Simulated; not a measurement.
# Bands by layer and vacuum level of trilayer CaHCl, part 2 of 3

Wanted: the bands by layer, the work function or ionisation potential, and valence spectra of trilayer CaHCl.

DFT, LDA, plane-wave PAW, default files, scalar-relativistic.

So far, gap on the k-mesh (eV): step 2 (the crystal that the slab is cut from) 4.07.

### Step 4. Bands by layer (continued)

A(k,E), middle over k along the path and E. Zero: valence-band maximum.

Ten even steps from '_' (0.0 eV⁻¹) to '@' (5.4 eV⁻¹), each cell a mean:
```
________....@@##--::::::::..::..::..::------====++++++####--....______
::::::::::----++%%##++++++++**++++==----**####@@%%@@##====::::::::::::
::::::::::::::::::====++--::::----++++##++--::..__..........::::::--::
____________________..::..........::::..______________________________
________________________..::..::..____________________________________
______________________________________________________________________
______________________________________________________________________
______________________________________________________________________
______________________________________________________________________
______________________________________________________________________
______________________________________________________________________
______....::::====++================++++++==========++----......______
====++====--::::..____..............____................----++==++====
______________________....==**==::..__________________________________
______..--====++++++++**==::..::==++++======--........::::......______
**##**++----::::..........::::::::::::--====**%%@@%%####++++++++**##**
======--::::::::----++++++==++==++======::............----++====++====
______..::--++**==--....________........----..________________________
****++++====--::::::::::--::::::----::::..::----======++==++++++++****
________________________________________............__________________
______________________________________________________________________
______________________________________________________________________
```
Columns: k along the path (Å⁻¹) from 0 to 2.79; rows upwards: E (eV) from -5.81 to 6.11.

Peaks of A(k,E) at the labelled points: for each region the eleven nearest the zero at most, each over 6 % of that point's highest, and the highest may be left out; weight and spread sum the levels within three half widths or 0.3 eV, so near peaks share levels. Peaks of the spectral function, the first 40 of 96 rows:

```csv
point,weight on,E (eV),A (1/eV),weight near the peak,rms spread of levels (eV)
M,total,-3.97,25.26,4,0.006
M,total,-2.69,34.03,8,0.049
M,total,-2.29,14.87,4,0.077
M,total,-2.13,14.58,4,0.077
M,total,-1.81,13.12,2,0
M,total,-0.83,14.35,4,0.076
M,total,-0.69,14.61,6,0.141
M,total,-0.49,13.88,4,0.096
M,total,4.59,12.84,2,0
M,total,4.99,13.05,2,0
M,total,5.53,12.71,2,0
M,top,-2.69,12.35,2.019,0.011
M,top,-2.13,0.749,0.133,0.077
M,top,-1.81,6.224,0.989,0
M,top,-0.83,3.748,1.287,0.074
M,top,-0.69,5.353,1.591,0.119
M,top,-0.49,2.342,1.091,0.086
M,top,4.59,2.896,0.449,0
M,top,4.99,3.761,0.579,0
M,top,5.53,3.514,0.554,0
M,middle,-3.97,11.32,1.797,0.006
M,middle,-2.77,5.615,1.659,0.069
M,middle,-2.63,6.404,1.659,0.069
M,middle,-2.29,7.096,1.93,0.077
M,middle,-2.13,6.587,1.93,0.077
M,middle,-0.83,5.271,0.857,0.039
M,middle,-0.49,7.372,1.195,0.042
M,middle,4.59,4.022,0.629,0
M,middle,4.99,2.832,0.428,0
M,middle,5.53,4.957,0.785,0
Γ,total,-3.87,7.894,3,0.102
Γ,total,-3.09,6.823,1,0
Γ,total,-2.65,26.11,5,0.053
Γ,total,-2.53,10.12,5,0.053
Γ,total,-2.15,7.077,1,0
Γ,total,-1.59,26.79,8,0.098
Γ,total,-1.39,27.17,8,0.098
Γ,total,-0.79,6.791,1,0
Γ,total,-0.23,17.93,5,0.106
Γ,total,-0.03,7.58,4,0.092
```

The DOS has structure finer than the step of the table below, so its rows give means over 1 eV, whole bins alone (the curve runs from -21.6 to 5.51 eV). Peaks (eV: height): total -19.5: 95.4, -13.9: 17.1, -1.9: 29.0, -0.3: 23.4; Cl 3p -3.9: 12.8, -2.6: 16.6, -1.9: 27.1, -0.3: 6.89; H 1s -0.3: 13.9; Ca 4s -14.3: 0.654, -3.9: 1.45, -3.2: 1.00, 4.9: 2.97; Ca 3d* 5.2: 18.6.

* holds the states left over by the projection beside any projected weight of its own. Table of DOS by E, zero at the valence-band maximum; means over each step; 7 of 8 lines; values in states/eV/cell:

```csv
E (eV),total,Cl 3p,H 1s,Ca 4s,Ca 3d*,Ca 4p,Cl 3s
-21,0,0,0,0,0,0,0
-20,18.3,0.0711,0.154,0.0455,0,0,0.0766
-19,17.7,0.0706,0.0433,0.0271,0,0,0.0444
-18,0,0,0,0,0,0,0
-17,0,0,0,0,0,0,0
-16,0,0,0,0,0,0,0
-15,0.203,5.5e-4,9.4e-5,0.0387,0,0.00457,0.159
-14,9.65,0.0203,0.00765,0.493,0,0.143,8.97
-13,2.15,0.00137,0.00147,0.0584,0,0.0187,2.06
-12,0,0,0,0,0,0,0
-11,0,0,0,0,0,0,0
-10,0,0,0,0,0,0,0
-9,0,0,0,0,0,0,0
-8,0,0,0,0,0,0,0
-7,0,0,0,0,0,0,0
-6,0,0,0,0,0,0,0
-5,0.00968,0.00651,0.00123,0.00177,9.8e-5,4.0e-5,3.1e-5
-4,7.37,5.68,0.720,0.741,0.0936,0.0698,0.0660
-3,10.7,8.83,0.921,0.586,0.196,0.0962,0.0737
-2,17.5,16.0,0.759,0.163,0.475,0.0852,0.0373
-1,2.61,0.863,1.48,0.0461,0.191,0.0239,0.00759
0,9.81,2.93,5.81,0.251,0.704,0.0731,0.0378
1,0,0,0,0,0,0,0
2,0,0,0,0,0,0,0
3,3.0e-4,0,0,0,3.0e-4,0,0
4,0.703,0.00365,0.00144,0.0255,0.671,3.7e-5,9.3e-4
5,15.4,0.192,0.107,1.93,13.1,0.00505,0.132
```

Simulated valence spectra by photon energy, shown to 13 eV, since a deeper line would dwarf them at some energies; the 100 % can be that line's tail at the edge; this run's widths, added to any smearing of the DOS itself: Gaussian 0.45 eV, Lorentzian 0.05 eV plus 0.03 an eV of depth. Table of intensity by binding energy, zero at the valence-band maximum; values in % of the maximum within 13 eV:

```csv
binding energy (eV),21.2 eV,40.8 eV,1486.7 eV,2150 eV,5414.7 eV
-1.0,0.584,0.628,0.651,0.715,0.545
-0.5,2.12,2.70,1.43,1.52,1.06
0.0,39.5,57.1,18.1,18.8,12.1
0.5,52.3,79.1,22.0,23.0,15.3
1.0,8.67,10.5,5.32,5.49,3.40
1.5,35.5,12.2,35.6,35.5,18.8
2.0,99.5,37.0,99.5,99.5,53.2
2.5,71.0,26.8,73.0,73.9,41.6
3.0,42.3,18.2,45.4,47.4,30.6
3.5,28.1,12.6,32.9,35.1,24.4
4.0,28.1,11.9,35.3,38.3,27.7
4.5,5.91,2.63,7.78,8.57,6.59
5.0,1.15,0.637,1.88,2.12,1.74
5.5,0.588,0.408,1.26,1.46,1.29
6.0,0.380,0.333,1.08,1.28,1.21
6.5,0.271,0.302,1.03,1.25,1.24
7.0,0.205,0.293,1.04,1.29,1.33
7.5,0.161,0.298,1.10,1.38,1.48
8.0,0.131,0.313,1.19,1.52,1.68
8.5,0.108,0.339,1.33,1.71,1.94
9.0,0.0912,0.378,1.52,1.98,2.31
9.5,0.0780,0.433,1.78,2.35,2.81
10.0,0.0675,0.511,2.15,2.87,3.52
10.5,0.0590,0.628,2.69,3.64,4.59
11.0,0.0521,0.814,3.54,4.86,6.29
11.5,-,1.14,5.01,6.99,9.29
12.0,-,1.82,7.99,11.3,15.5
12.5,-,3.80,16.1,23.2,32.4
```

Maxima picked by a test of local sharpness, so broad peaks and shoulders can be missing; peaks within 0.45 eV of a curve's cut are left out. Valence peaks, by row:

```csv
photon energy (eV),binding energy (eV),height (% of the maximum within 13 eV),main shell,its share (%)
21.2,3.861,31.02,Cl 3p,86.57
21.2,2.011,100,Cl 3p,94.23
21.2,0.3108,67.44,H 1s,57.96
40.8,19.56,134.9,Ca 3p,98.88
40.8,13.56,39.33,Cl 3s,97.5
40.8,3.861,13.1,H 1s,45.43
40.8,2.011,37.28,Cl 3p,42.14
40.8,0.3108,100,H 1s,64.3
1487,19.51,450.4,Ca 3p,99.26
1487,13.71,187.6,Cl 3s,98.39
1487,3.861,38.68,Cl 3p,86.73
1487,2.011,100,Cl 3p,97.79
1487,0.2608,29.55,Cl 3p,86.11
2150,19.51,484.2,Ca 3p,99.02
2150,13.76,277.5,Cl 3s,98.64
2150,3.861,41.78,Cl 3p,81.79
2150,2.011,100,Cl 3p,96.97
2150,0.2608,30.71,Cl 3p,82.33
5415,19.51,287.1,Ca 3p,97.7
5415,13.76,409.5,Cl 3s,99.06
5415,3.861,29.75,Cl 3p,61.19
5415,2.011,53.46,Cl 3p,92.25
5415,0.2608,20.13,Cl 3p,64.07
```

The planar mean, electrostatic potential oscillates, so the rows of the table below give means over windows of 1 Å about each position, cut where the curve ends. Its maxima inside the range that stand out by 2 % of the span (Å: eV): 9.9: 1.15, 10.7: 1.10, 13.3: 3.57, 16.1: 1.27, 16.8: 1.27, 19.6: 3.57, 22.2: 1.10, 23.0: 1.15. Its minima: 8.9: -5.56, 10.2: 0.164, 11.8: -6.51, 14.8: -6.55, 16.5: 0.322, 18.1: -6.55, 21.1: -6.51, 22.7: 0.164, 24.0: -5.56.

From the valence-band maximum. Table of planar mean, electrostatic potential by z; means over each step:

```csv
z (Å),"planar mean, electrostatic potential (eV)"
0,6.67
1,6.67
2,6.67
3,6.67
4,6.67
5,6.67
6,6.60
7,4.79
8,-3.43
9,-4.81
10,0.321
11,-1.91
12,-5.89
13,0.517
14,-1.85
15,-5.92
16,-0.270
17,-0.718
18,-6.01
19,-1.04
20,-0.190
21,-6.01
22,-1.31
23,0.0102
24,-5.06
25,-2.79
26,5.25
27,6.62
28,6.67
29,6.67
30,6.67
31,6.67
32,6.67
```

Shapes are the site's partial DOS without matrix elements, which overweights lines from ligand s bands. Intensity against emission energy less the core level's binding energy, zero at the valence-band maximum; read off at these points; values in % of the unpolarised maximum:

```csv
emission energy less the core level's binding energy (eV),Cl K-beta,"Cl K-beta, E along x","Cl K-beta, E along y","Cl K-beta, E along z","Cl L2,3"
-21.0,0.208,0.215,0.215,0.195,0.372
-20.0,0.512,0.536,0.536,0.465,1.11
-19.0,0.522,0.544,0.544,0.476,1.15
-18.0,0.250,0.257,0.257,0.237,0.887
-17.0,0.206,0.209,0.209,0.200,1.44
-16.0,0.217,0.219,0.219,0.213,3.26
-15.0,0.264,0.266,0.266,0.261,16.6
-14.0,0.353,0.356,0.356,0.347,93.5
-13.0,0.357,0.356,0.356,0.358,38.9
-12.0,0.400,0.402,0.402,0.394,4.99
-11.0,0.493,0.497,0.497,0.484,1.83
-10.0,0.635,0.640,0.640,0.623,0.962
-9.0,0.855,0.864,0.864,0.838,0.597
-8.0,1.23,1.24,1.24,1.20,0.409
-7.0,1.93,1.95,1.95,1.88,0.300
-6.0,3.59,3.63,3.63,3.51,0.236
-5.0,10.5,10.6,10.6,10.4,0.244
-4.0,41.7,41.9,41.9,41.4,1.07
-3.0,71.8,74.4,74.4,66.6,1.18
-2.2,99.9,103,103,94.1,0.764
-2.0,96.8,99.6,99.6,91.2,0.666
-1.0,33.7,33.4,33.4,34.4,0.298
0.0,21.3,15.8,15.8,32.2,0.549
1.0,5.12,4.33,4.33,6.68,0.0771
```

Window up to 5.5 eV. Shell moments, by row:

```csv
element,shell,occupied states an atom,centre of occupied part (eV),rms width of occupied part (eV),centre up to the window's top (eV),rms width up to the window's top (eV)
Cl,3s,1.923,-13.66,1.695,-13.43,2.658
Cl,3p,5.743,-2.454,1.513,-2.406,1.624
Ca,4s,0.4084,-6.062,5.397,-0.9994,6.812
Ca,3p,5.909,-19.51,0.1379,-19.51,0.1379
Ca,4p,0.08569,-5.989,5.59,-5.871,5.676
H,1s,1.649,-1.373,2.893,-1.295,2.962
Ca,3d*,0.2767,-1.321,1.173,4.454,1.989
```

Recipe: projected DOS times atomic cross section and asymmetry factor (linear light, 0° from the polarisation), occupied states only, Fermi edge at 77 K, a Lorentzian width of 0.05 eV growing by 0.03 eV per eV of binding energy, and a resolution of 0.45 eV. Each atom is damped by exp[−depth/(λ cos θ)], θ = 30° from the normal, λ from the universal curve. Curves are cut 10 eV under the photon energy, above any shell that the free atom's threshold puts out of reach, or at the lower edge of the window: 11.2 eV at 21.2 eV, 21.6 eV at 40.8 eV, 21.6 eV at 1486.7 eV, 21.6 eV at 2150 eV and 21.6 eV at 5414.7 eV. A star in tables and legends marks shells that hold the states left over by the projection (1.7 % of the filled ones), a stand-in for orbitals that the files don't project on. Matrix elements of the solid and inelastic losses aren't modelled, nor non-dipole terms, which matter above 3 keV.

How the area divides among the shells (%):

```csv
shell,21.2 eV,40.8 eV,1486.7 eV,2150 eV,5414.7 eV
Cl 3s,0.0,13.5,25.6,32.6,55.0
Cl 3p,78.2,6.9,17.0,14.5,8.5
Ca 4s,0.1,0.7,0.7,1.0,1.8
Ca 3p,0.0,48.5,56.5,51.8,34.6
H 1s,18.8,18.2,0.1,0.0,0.0
Ca 3d*,2.9,12.1,0.1,0.0,0.0
```

Regions along c: top from 22.0 to 28.9 Å, middle from 13.6 to 19.3 Å.

States with weight above 0.08 nearest the zero at M of the zone, within the window kept, -4.3 to 6.2 eV (levels that the program groups as degenerate share a row):

```csv
E (eV),"weight, total","weight, top","weight, middle"
-2.77,2.00,0.03,0.75
-2.70,2.00,0.98,0.02
-2.70,2.00,0.99,0.01
-2.63,2.00,0.03,0.87
-2.29,2.00,0.06,1.00
-2.13,2.00,0.07,0.93
-1.80,2.00,0.99,0.01
-0.83,2.00,0.50,0.80
-0.68,2.00,0.79,0.06
-0.49,2.00,0.30,1.14
```

States with weight above 0.08 nearest the zero at Γ of the zone, within the window kept, -4.3 to 6.2 eV (levels that the program groups as degenerate share a row):

```csv
E (eV),"weight, total","weight, top","weight, middle"
-1.58,2.00,1.00,0.00
-1.58,2.00,1.00,0.00
-1.39,2.00,0.00,0.96
-1.39,2.00,0.00,0.98
-0.78,1.00,0.22,0.41
-0.34,1.00,0.34,0.06
-0.25,1.00,0.23,0.39
-0.23,1.00,0.39,0.00
-0.20,1.00,0.16,0.60
-0.02,1.00,0.17,0.40
```

States with weight above 0.08 nearest the zero at X of the zone, within the window kept, -4.3 to 6.2 eV (levels that the program groups as degenerate share a row):

```csv
E (eV),"weight, total","weight, top","weight, middle"
-3.36,2.00,0.88,0.17
-2.56,2.00,0.24,0.83
-2.26,2.00,0.33,0.59
-2.23,2.00,0.01,0.41
-2.22,2.00,0.00,1.49
-1.99,2.00,0.61,0.33
-1.71,2.00,1.00,0.00
-0.40,2.00,0.46,0.81
-0.23,2.00,0.62,0.35
-0.07,2.00,0.43,0.74
```

The largest force component on a free atom is 0.079 eV/Å. The relaxation held a dispersion term that this run leaves out, so the two needn't agree; the term doesn't enter the levels.

### Step 5. A slab without images along the normal

Cutting the Coulomb interaction along the normal removes the images by another route.

input.yaml reads:

```yaml
crystal:
  lattice:
    - [3.851, 0.0, 0.0]
    - [0.0, 3.851, 0.0]
    - [0.0, 0.0, 32.90721]
  atoms:
    - { symbol: Cl, position: [0.5, 0.0, 0.7561973336] }
    - { symbol: Ca, position: [0.0, 0.5, 0.7246681931] }
    - { symbol: H, position: [0.5, 0.5, 0.6880775712] }
    - { symbol: H, position: [0.0, 0.0, 0.6880775712] }
    - { symbol: Ca, position: [0.5, 0.0, 0.6513177596] }
    - { symbol: Cl, position: [0.0, 0.5, 0.6223320488] }
    - { symbol: Cl, position: [0.5, 0.0, 0.5657655699] }
    - { symbol: Ca, position: [0.0, 0.5, 0.5369364562] }
    - { symbol: H, position: [0.5, 0.5, 0.5] }
    - { symbol: H, position: [0.0, 0.0, 0.5] }
    - { symbol: Ca, position: [0.5, 0.0, 0.4630635438] }
    - { symbol: Cl, position: [0.0, 0.5, 0.4342344301] }
    - { symbol: Cl, position: [0.5, 0.0, 0.3776679512] }
    - { symbol: Ca, position: [0.0, 0.5, 0.3486822404] }
    - { symbol: H, position: [0.5, 0.5, 0.3119224288] }
    - { symbol: H, position: [0.0, 0.0, 0.3119224288] }
    - { symbol: Ca, position: [0.5, 0.0, 0.2753318069] }
    - { symbol: Cl, position: [0.0, 0.5, 0.2438026664] }
  periodic: [true, true, false]
kpoints:
  mp_grid: { grid: [8, 8, 1] }
scf:
  occupations: { method: fermi_dirac, width: 0.02 }
  n_extra_bands: 16
hamiltonian:
  xc: lda
  pseudopotentials: { kind: paw }
output:
  forces: true
  write_potential: true
  volumetric_format: []
  dos:
    projected:
      site_lists:
        layer_1: [0]
        layer_2: [1]
        layer_3: [3, 2]
        middle: [7, 8, 9, 10]
        other_layers: [4, 5, 6, 11, 12, 13, 14, 15, 16, 17]
    de: 0.05
    e_range: [-30, 12]
    method: { smearing: { sigma: 0.12, scheme: gaussian } }
```

The run is started by

```
$ dft run input.yaml --threads 4 --pin off --max-ram 12288MiB --backend cpu --events-out ev --progress --plain --runs-dir out
```

Wall time 35 s (4 threads of Intel Xeon Platinum 8488C (Sapphire Rapids), shared host); peak memory 2 GiB.

This step gave:

```
Fermi energy : -4.784 eV
```

(Part 2 of 3 ends here.)

[Logs are printed without paths, hosts, clocks, repeated set-up lines and the standing remarks that a program may print on its own settings, such as how far it seeks lower states.]

[Hosts, paths, dates, database ids (printed as entryN), source tags and the programs' standing remarks are cut or masked in the printed files.]

[Maps of the electrostatic potential energy from the program leave out the sawtooth potential of an applied field or a dipole correction, so their vacuum need not be flat; work functions include it.]
